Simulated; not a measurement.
# The substitutional impurity Au_Al in AlN (F-43m) at charge −2, part 2 of 2

Aim: the structure, spin and electronic states of Au_Al in AlN (F-43m) with charge −2. The model is a cell of 54 host atoms with 1 Al taken out and 1 Au put in.

Plane-wave PAW DFT, r2SCAN; relaxation and single points of a defect supercell at fixed charge in a uniform background.

So far: The starting structure; Relaxation, r2SCAN.

## (3) Single point

Level of this step: plane-wave PAW DFT, r2SCAN; single point of a charged defect supercell on the structure relaxed with r2SCAN; PAW set soft_1.

The relaxed structure is kept and the sampling changed to a 2×2×2 shifted mesh. This run also reports how far each state near the gap is spread.

The sampling is now a 2×2×2 shifted mesh.

Input file qm2.point/input.yaml:

```yaml
crystal:
  checkpoint: "../qm2.relax.run"
  host: checkpoint
total_charge: -2
basis:
  ecutwfc: 500
  xc_grid: 2
hamiltonian:
  xc: r2scan
  pseudopotentials: { kind: paw, paw: { folder: soft_1 } }
kpoints:
  mp_grid: { grid: [2, 2, 2], shift: [0.5, 0.5, 0.5] }
scf:
  occupations: { method: fermi_dirac, width: 0.01 }
  max_iter: 100
output:
  forces: true
  eigenvalues: true
  charged_corrections:
    epsilon: 4.64
    static_epsilon: 8.51
    defect_position: [0.333333, 0.666667, 0.666667]
  eigenstates: { localisation: true }
  populations: true
checkpoint:
  read: "../qm2.relax.run"
  write: "../qm2.point.run"
  compress: false
  write_wavefunctions: false
  write_every: 100000
```

On the command line:

```bash
$ dft run input.yaml --threads 4 --pin off --max-ram 7536MiB --backend cpu --events-out ev --progress --plain --runs-dir out
```

Numbers of over 12 decimals in the logs are rounded to 6 here.

Log:

```text
[...]
crystal.checkpoint: the structure is that of <dir>, a `relax` run, at its step 7: its result, under r2scan at a charge of -2 e; 54 atoms read, 0 with a starting moment; crystal.structure_sha256 for this input is
[...]
Crystal: 54 atoms, lattice volume = 563.102 Å³
Basis set: ecut = 500 eV, 14331 PW (Γ), exchange–correlation on 144×144×144 points (8 copies of the dense FFT grid, shifted against one another)
Bands: 171, of which v1, the nominal top of the filled ones, is band 117 counted from 1 (116 counted from 0)
Symmetry: 1 space group operations
[...]
k-points: 4 of 8 (time reversal used)
[...]
SCF iter   7: F=-37666.505435 eV  HF=-37666.505435 eV  |F-HF|=2.94e-8  |Δ(HF+E_count)|=   3.73e-8  Δρ=3.06e-6  dr2=4.76e-8  dr2_τ=7.17e-9  ethr=4.27e-11  ⟨swp⟩=12.5  Hψ=2935  notcnv=0
SCF 1 converged in 7 iterations: F = -37666.505435 eV  dr2 = 4.76e-8
[...]
SCF converged after 7 iterations
Free energy (F): -37666.505435 eV
[...]
Internal energy: -37666.505435 eV  (E = F + TS)
E sigma→0 (E₀):  -37666.505435 eV
Fermi energy:    10.330996 eV
[...]
--- Forces (eV/Å), atoms counted from 1 ---
  atom   1  Al     0.04444303     0.04734037     0.04110352
  atom   2  N     -0.04357603    -0.04088803    -0.04429026
  [... 2 atoms left out ...]
  atom   5  Al     0.03804783     0.02175912     0.04793561
  [... 7 atoms left out ...]
  atom  13  Al     0.03934156     0.05636212     0.02155799
  [... 4 atoms left out ...]
  atom  18  N      0.01369430     0.09471221     0.09590977
  [... 2 atoms left out ...]
  atom  21  Al     0.05557737     0.02403192     0.04241923
  [... 3 atoms left out ...]
  atom  25  Al     0.05645009     0.04043373     0.02432447
  [... 4 atoms left out ...]
  atom  30  N      0.09324792     0.01055433     0.09504031
  [... 3 atoms left out ...]
  atom  34  N      0.09433027     0.09077130     0.01348157
  atom  35  Au    -0.11218286    -0.10900982    -0.11372696
  atom  36  N     -0.07386758    -0.07354264    -0.07156927
  [... 10 atoms left out ...]
  atom  47  Al     0.01798218     0.03884314     0.05036396
  [... 7 atoms left out ...]
  max |Σ_I F_I| component: 7.20e-3 eV/Å
--- Charged-cell corrections in eV (Makov–Payne, q = -2.000 e, ε = 4.640 of the electrons, 8.510 with the ions) ---
[...]
E_corr1          = +2.170906  (monopole, q²α_M/2εL)
  F Makov-Payne    = n/a  (the rows are of the electrons' constant alone; dft place-levels tells what screens the charge)
[...]
--- Band table (eV) ---
[...]
[... further k-points left out ...]
--- Löwdin populations: 54 sites ---
  site symbol       q [e]
     0     Al      1.9067
     1      N      6.0592
  [... 2 atoms left out ...]
     4     Al      1.9331
  [... 7 atoms left out ...]
    12     Al      1.9330
  [... 4 atoms left out ...]
    17      N      6.1034
  [... 2 atoms left out ...]
    20     Al      1.9331
  [... 3 atoms left out ...]
    24     Al      1.9329
  [... 4 atoms left out ...]
    29      N      6.1036
  [... 3 atoms left out ...]
    33      N      6.1035
    34     Au     18.1573
    35      N      6.0893
  [... 10 atoms left out ...]
    46     Al      1.9329
  [... 7 atoms left out ...]
  spilling = 0.008503 (of n_electrons = 234.000000)
```

The job ended after 39 s (4 threads of Arm Neoverse V2, shared host; peak memory 2.6 GiB).

Under r2SCAN at a 2×2×2 shifted mesh the largest force component on this structure is 0.11 eV/Å, so it isn't at rest in these settings.

States next to the filling edge at the first k-point, on the run's own zero (eigenstates.tsv). The participation number counts the atoms that a state is spread over, of 54; bands count from 0.

| spin | band | energy (eV) | occupation | participation | largest share on | share |
| --- | --- | --- | --- | --- | --- | --- |
| both | 111 | 6.885 | 2.00 | 30.7 | N24 | 0.06 |
| both | 112 | 7.346 | 2.00 | 5.4 | Au35 | 0.39 |
| both | 113 | 7.347 | 2.00 | 5.4 | Au35 | 0.39 |
| both | 114 | 8.765 | 2.00 | 5.2 | Au35 | 0.35 |
| both | 115 | 9.020 | 2.00 | 5.8 | Au35 | 0.30 |
| both | 116 | 9.021 | 2.00 | 5.8 | Au35 | 0.30 |
| both | 117 | 12.067 | 0.00 | 42.6 | Au35 | 0.07 |
| both | 118 | 12.266 | 0.00 | 49.7 | N10 | 0.03 |
| both | 119 | 12.354 | 0.00 | 46.8 | Al9 | 0.03 |
| both | 120 | 12.355 | 0.00 | 46.8 | Al9 | 0.03 |
| both | 121 | 13.022 | 0.00 | 43.5 | Al15 | 0.03 |

Under r2SCAN at the first k-point of a 2×2×2 shifted mesh, the highest filled state is spread over 6 of 54 atoms, and the lowest empty one, 3.05 eV above it, is spread over 43 of 54 atoms.

Löwdin populations of the atoms near the centre, and their excess over far atoms of the same element, which can also hold differences between inequivalent host sites (the log counts sites from 0):

```
atom  distance from the centre (Å)  electrons  excess
Au35                          0.09     18.157       -
 N18                          2.18      6.103   0.035
 N30                          2.19      6.104   0.036
 N34                          2.19      6.103   0.035
 N36                          2.25      6.089   0.021
Al13                          3.07      1.933   0.025
 Al5                          3.08      1.933   0.025
Al25                          3.08      1.933   0.025
```

From the caveats of place-levels on the r2SCAN run of this state at a 2×2×2 shifted mesh, each cut to its opening words:

- charge −2: it parts from the run that its charge is read beside by 2 carriers, of which the mean alone is read, by its potential at epsilon 4.64, taken for that of held [...]
- charge −2: its alignment with the host at atomic sites is doubtful: the mean over the far sites moves by +0.4358 eV from their farther parts to their nearer, more than [...]

## (4) Summary of results

```yaml
charge: −2
total_moment: none, the run has no spin polarisation
energy_gained_in_the_first_finished_relaxation_of_this_state_as_set_up: 7.03 eV, from the randomly displaced start
largest_displacement_from_the_ideal_sites: 0.36 Å
neighbours_of_au35: N 2.16, N 2.22, N 2.22, N 2.22, Al 3.02, Al 3.02, Al 3.02 Å
correction_by_place_levels_image_charge_and_alignment_r2scan: 0.16 eV
move_of_au35_off_its_site: 0.09 Å
highest_filled_state_at_the_first_k_point: spread over 6 of 54 atoms
lowest_empty_state_at_the_first_k_point: 3.05 eV above it, spread over 43 of 54 atoms
```

**Reading.** At charge −2 the cell relaxes by 7.03 eV from its start (a figure that depends in part on that start) in its first finished relaxation; after the last one (r2SCAN) atoms stand up to 0.36 Å from the ideal sites; at the first k-point the highest filled state is spread over 6 of 54 atoms and the lowest empty one lies 3.05 eV above it. place-levels (r2SCAN) holds charge −2 at 0 μB, and puts (−1/−2) at 2.58 eV above the valence top, with a gap of 3.92 eV. The energy fell by 7.027 eV from the randomly displaced start; against the sites as typed, N36 ends farthest off, by 0.36 Å, once the mean shift is taken out. Against a neutral run at the same places, place-levels reads the difference in charge as narrow (1.18 Å where it is widest against the cell, wide from 1.31 Å); the carrier so read can be that of either run. What this leaves open: r2SCAN makes the gap too small and tends to spread out bound carriers; spin–orbit coupling, which can matter with heavy atoms, is left out; force components of up to 0.11 eV/Å remain in a run at the final settings.

[Logs are printed without paths, hosts, clocks, repeated set-up lines and the standing remarks that a program may print on its own settings, such as how far it seeks lower states.]

[Hosts, paths, dates, database ids (printed as entryN), source tags and the programs' standing remarks are cut or masked in the printed files.]

[A defect's name tells the site on which it was built; relaxed atoms can leave that site.]

[For some hosts the program warned that the k-mesh of the response run may be too coarse for force constants and the static dielectric constant; such warnings are not shown here.]
